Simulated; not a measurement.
# VS2: parallel and opposed starts, part 2 of 2

Wanted: the moments of VS2 and the energy of each order that was tried.

Plane-wave spin-polarised DFT; first run at PBEsol with U = 3.2 eV on V d; each input names its own settings.

So far, largest site moment (μB): step 2 (run 1 (ferro +)) 1.19; step 3 (order 2, typed as antiferro q=(0,1/2,1/2) +−) 1.08.

### Step 4. Start 3: antiferro q=(0,0,1/2) +−

Level of this step: PBEsol with U = 3.2 eV on V d; plane-wave spin-polarised DFT, collinear, PAW, self-consistent single point; PAW set soft_1.

The density is converged from the given moments; the state reached depends on that start.

To compare like with like, the orbital state of the lowest run so far is carried over.

This order needs a doubled cell of 6 atoms.

This run holds the same structure in another cell (b 12.849 → 6.425 Å, c 12.427 → 12.849 Å, α 14.7 → 29.5°, β 25.8 → 29.5°).

Contents of input.yaml:

```yaml
crystal:
  lattice:
    - [1.6342749416, 0.9435490774, 6.1413421183]
    - [-1.6342749416, 0.9435490774, 6.1413421183]
    - [0.0, -3.7741963098, 12.2826842366]
  atoms:
    - { symbol: V, position: [0.0, 0.0, 0.0], spin: 2.0 }
    - { symbol: V, position: [0.0, 0.0, 0.5], spin: -2.0 }
    - { symbol: S, position: [0.74390663, 0.74390663, 0.371953315] }
    - { symbol: S, position: [0.74390663, 0.74390663, 0.871953315] }
    - { symbol: S, position: [0.25609337, 0.25609337, 0.128046685] }
    - { symbol: S, position: [0.25609337, 0.25609337, 0.628046685] }
magnetization:
  spin_polarized: true
kpoints:
  mp_grid: { grid: [10, 10, 5] }
hamiltonian:
  xc: pbesol
  hubbard:
    occupation_matrices:
      a0_more:
        matrix:
          - [0.8809, 0.0, 0.0, 0.0, 0.0]
          - [0.0, 0.4831, 0.0, 0.0, -0.0315]
          - [0.0, 0.0, 0.4831, -0.0315, 0.0]
          - [0.0, 0.0, -0.0315, 0.3572, 0.0]
          - [0.0, -0.0315, 0.0, 0.0, 0.3572]
      a0_less:
        matrix:
          - [0.0957, 0.0, 0.0, 0.0, 0.0]
          - [0.0, 0.2817, 0.0, 0.0, -0.1087]
          - [0.0, 0.0, 0.2817, -0.1087, 0.0]
          - [0.0, 0.0, -0.1087, 0.2173, 0.0]
          - [0.0, -0.1087, 0.0, 0.0, 0.2173]
    sites:
      - { site: 0, l: d, u_eff: 3.2, starting_ns: [{ spin: up, occupation_matrix: a0_more }, { spin: down, occupation_matrix: a0_less }] }
      - { site: 1, l: d, u_eff: 3.2, starting_ns: [{ spin: up, occupation_matrix: a0_less }, { spin: down, occupation_matrix: a0_more }] }
    projectors: ortho-atomic
  pseudopotentials: { kind: paw, paw: { folder: soft_1 }, xc_functional: pbe }
scf:
  occupations: { method: fermi_dirac, width: 0.05 }
  lower_state_search: "off"
checkpoint:
  write: ground.run
  compress: false
  write_wavefunctions: false
  write_every: 100000
```

Run with:

```sh
$ dft run input.yaml --threads 4 --pin off --max-ram 8192MiB --backend cpu --events-out ev --progress --plain --runs-dir out
```

Numbers of over 12 decimals in the logs are rounded to 6 here.

Log:

```text
[...]
Crystal: 6 atoms, lattice volume = 113.641 Å³
Basis set: ecut = 420 eV, 2217 PW (Γ), FFT grids on a1−a2, a2, −a1−a2+a3
Bands: 33, of which v1, the nominal top of the filled ones, is band 25 counted from 1 (24 counted from 0)
Symmetry: 4 space group operations
[...]
k-points: 141 of 500
[...]
Starting moments: Σ|m| = 4 μB on 2 of 6 sites
[...]
Free energy (F): -9308.892760 eV
[...]
Internal energy: -9308.887343 eV  (E = F + TS)
E sigma→0 (E₀):  -9308.890051 eV
Entropy (-TS):   -0.005417 eV (-0.903 meV/atom)
Fermi energy:    7.670784 eV
[...]
--- Specified on-site occupations, and those of the state reported ---
  electrons in the specified blocks: 7.3104 specified, 7.2892 found
[...]
Occupation matrices written to <dir>
[key lines of the parts left out:]
SCF converged after 19 iterations
Magnetization: 0.0000 μB (25.0000 up, 25.0000 down)
```

Run time: 11 s. Hardware: 4 threads of Intel Xeon Platinum 8375C at 2.90GHz (Ice Lake), shared host; peak memory 1.1 GiB; 42 s of CPU time.

Site moment by atom:

| atom | site moment (μB) |
| --- | --- |
| V1 | 1.08 |
| V2 | -1.08 |
| S3 | 0.04 |
| S4 | -0.04 |
| S5 | -0.04 |
| S6 | 0.04 |

The run ends antiferromagnetic, with moments up to 1.08 μB, 15.6 meV an atom above the first run in free energy.

### Step 5. Order 4, typed as antiferro q=(1/2,1/2,1/2) +−

A self-consistent run from these starting moments shows which magnetic state they lead to.

To compare like with like, the orbital state of the lowest run so far is carried over.

This order needs a doubled cell of 6 atoms.

This run holds the same structure in another cell (a 6.425 → 12.849 Å, b 6.425 → 12.427 Å, c 12.849 → 12.427 Å, α 29.5 → 15.1°, β 29.5 → 14.7°, γ 29.5 → 14.7°).

input.yaml, the sections that differ from step 4:

```yaml
crystal:
  lattice:
    - [3.2685498832, 1.8870981548, 12.2826842366]
    - [0.0, 1.8870981548, 12.2826842366]
    - [1.6342749416, -0.9435490775, 12.2826842366]
  atoms:
    - { symbol: V, position: [0.0, 0.0, 0.0], spin: 2.0 }
    - { symbol: V, position: [0.5, 0.0, 0.0], spin: -2.0 }
    - { symbol: S, position: [0.628046685, 0.74390663, 0.74390663] }
    - { symbol: S, position: [0.128046685, 0.74390663, 0.74390663] }
    - { symbol: S, position: [0.871953315, 0.25609337, 0.25609337] }
    - { symbol: S, position: [0.371953315, 0.25609337, 0.25609337] }
kpoints:
  mp_grid: { grid: [5, 10, 10] }
# magnetization, hamiltonian, scf, checkpoint: as in step 4
```

Log:

```text
[...]
Crystal: 6 atoms, lattice volume = 113.641 Å³
Basis set: ecut = 420 eV, 2261 PW (Γ), FFT grids on a1−a3, a2−a3, a3
Bands: 33, of which v1, the nominal top of the filled ones, is band 25 counted from 1 (24 counted from 0)
Symmetry: 12 space group operations
[...]
k-points: 58 of 500
[...]
Starting moments: Σ|m| = 4 μB on 2 of 6 sites
[...]
Free energy (F): -9308.979945 eV
[...]
Internal energy: -9308.972747 eV  (E = F + TS)
E sigma→0 (E₀):  -9308.976346 eV
Entropy (-TS):   -0.007198 eV (-1.200 meV/atom)
Fermi energy:    7.846150 eV
[...]
--- Specified on-site occupations, and those of the state reported ---
  electrons in the specified blocks: 7.3104 specified, 7.3081 found
[...]
Occupation matrices written to <dir>
[key lines of the parts left out:]
SCF converged after 15 iterations
Magnetization: 0.0000 μB (25.0000 up, 25.0000 down)
```

Elapsed: 4 s, on 4 threads; peak memory 0.71 GiB; 15 s of CPU time.

The run ends antiferromagnetic, with moments up to 1.18 μB, 1.05 meV an atom above the first run in free energy.

### Step 6. The states side by side

Lowest of the starts tried; no proof of the ground state. Ranking, by row:

```csv
typed order,final state,order kept,energy over the lowest (meV an atom),energy (meV a magnetic atom),largest moment (μB),net moment (μB a cell),atoms
ferro +,ferromagnetic,yes,0,0,1.187,1.026,3
"antiferro q=(1/2,1/2,1/2) +-",antiferromagnetic,yes,1.047,3.14,1.18,0,6
"antiferro q=(0,1/2,1/2) +-",antiferromagnetic,yes,15.41,46.23,1.077,0,6
"antiferro q=(0,0,1/2) +-",antiferromagnetic,yes,15.58,46.73,1.079,0,6
```

### Step 7. Check by the couplings

Couplings from a run on the lowest state (constrained moments), the nearest shells, then any above a tenth of the largest J:

| pair | distance (Å) | mean J (meV) | range within the shell (meV) |
| --- | --- | --- | --- |
| V–V | 3.27 | 6.34 | 0 |
| V–V | 5.66 | 0.791 | 0 |
| V–V | 6.42 | 0.264 | 0 |
| V–V | 6.54 | 0.937 | 0 |
| V–V | 7.21 | 0.0914 | 0 |
| V–V | 7.91 | -0.0252 | 0 |
| V–V | 8.65 | 0.00975 | 0 |
| V–V | 9.17 | -0.00617 | 0 |

With E = −Σ J e·e over ordered pairs, summed pair by pair out to 11.72 Å, the orders cost (meV a magnetic atom):

| typed order | self-consistent | from the couplings |
| --- | --- | --- |
| ferro + | 0.0 | 0.0 |
| antiferro q=(1/2,1/2,1/2) +- | 3.1 | 3.3 |
| antiferro q=(0,1/2,1/2) +- | 46.2 | 60.1 |
| antiferro q=(0,0,1/2) +- | 46.7 | 60.1 |

### Step 8. Results

| Property | Result |
| --- | --- |
| lowest state found | ferromagnetic (typed ferro +) |
| largest site moment in that state | 1.19 μB |
| net moment a cell in that state | 1.03 μB |
| next state | antiferromagnetic, 3.14 meV a magnetic atom higher |

**Reading.** Of the runs that finished, the ferromagnetic state from the start «ferro +» lies lowest, with moments up to 1.19 μB, 3.1 meV a magnetic atom below the next, an antiferromagnetic state. The couplings rank the orders as the self-consistent runs do; the largest miss is 13.9 meV, on an order at 46.2 meV.

To bear in mind: Only free energies at a smearing of 0.05 eV are compared; with states at the Fermi level the differences shift at zero width. Only 4 distinct collinear end states were compared; further patterns, canted and longer-period orders are not in the ranking. The cell is a computed entry of a database, at its computed volume; whether it is the phase that this substance takes at low temperature was not checked, so the results belong to this structure alone.

[Logs and program files are shortened in this print: banners, set-up blocks, solver, clock and traceback lines can be left out without a mark of their own.]

[Logs are printed without paths, hosts, clocks, repeated set-up lines and the standing remarks that a program may print on its own settings, such as how far it seeks lower states.]

[Hosts, paths, dates, database ids (printed as entryN), source tags and the programs' standing remarks are cut or masked in the printed files.]

[Where a cell is said to come from a database of computed structures, the database is the Materials Project.]
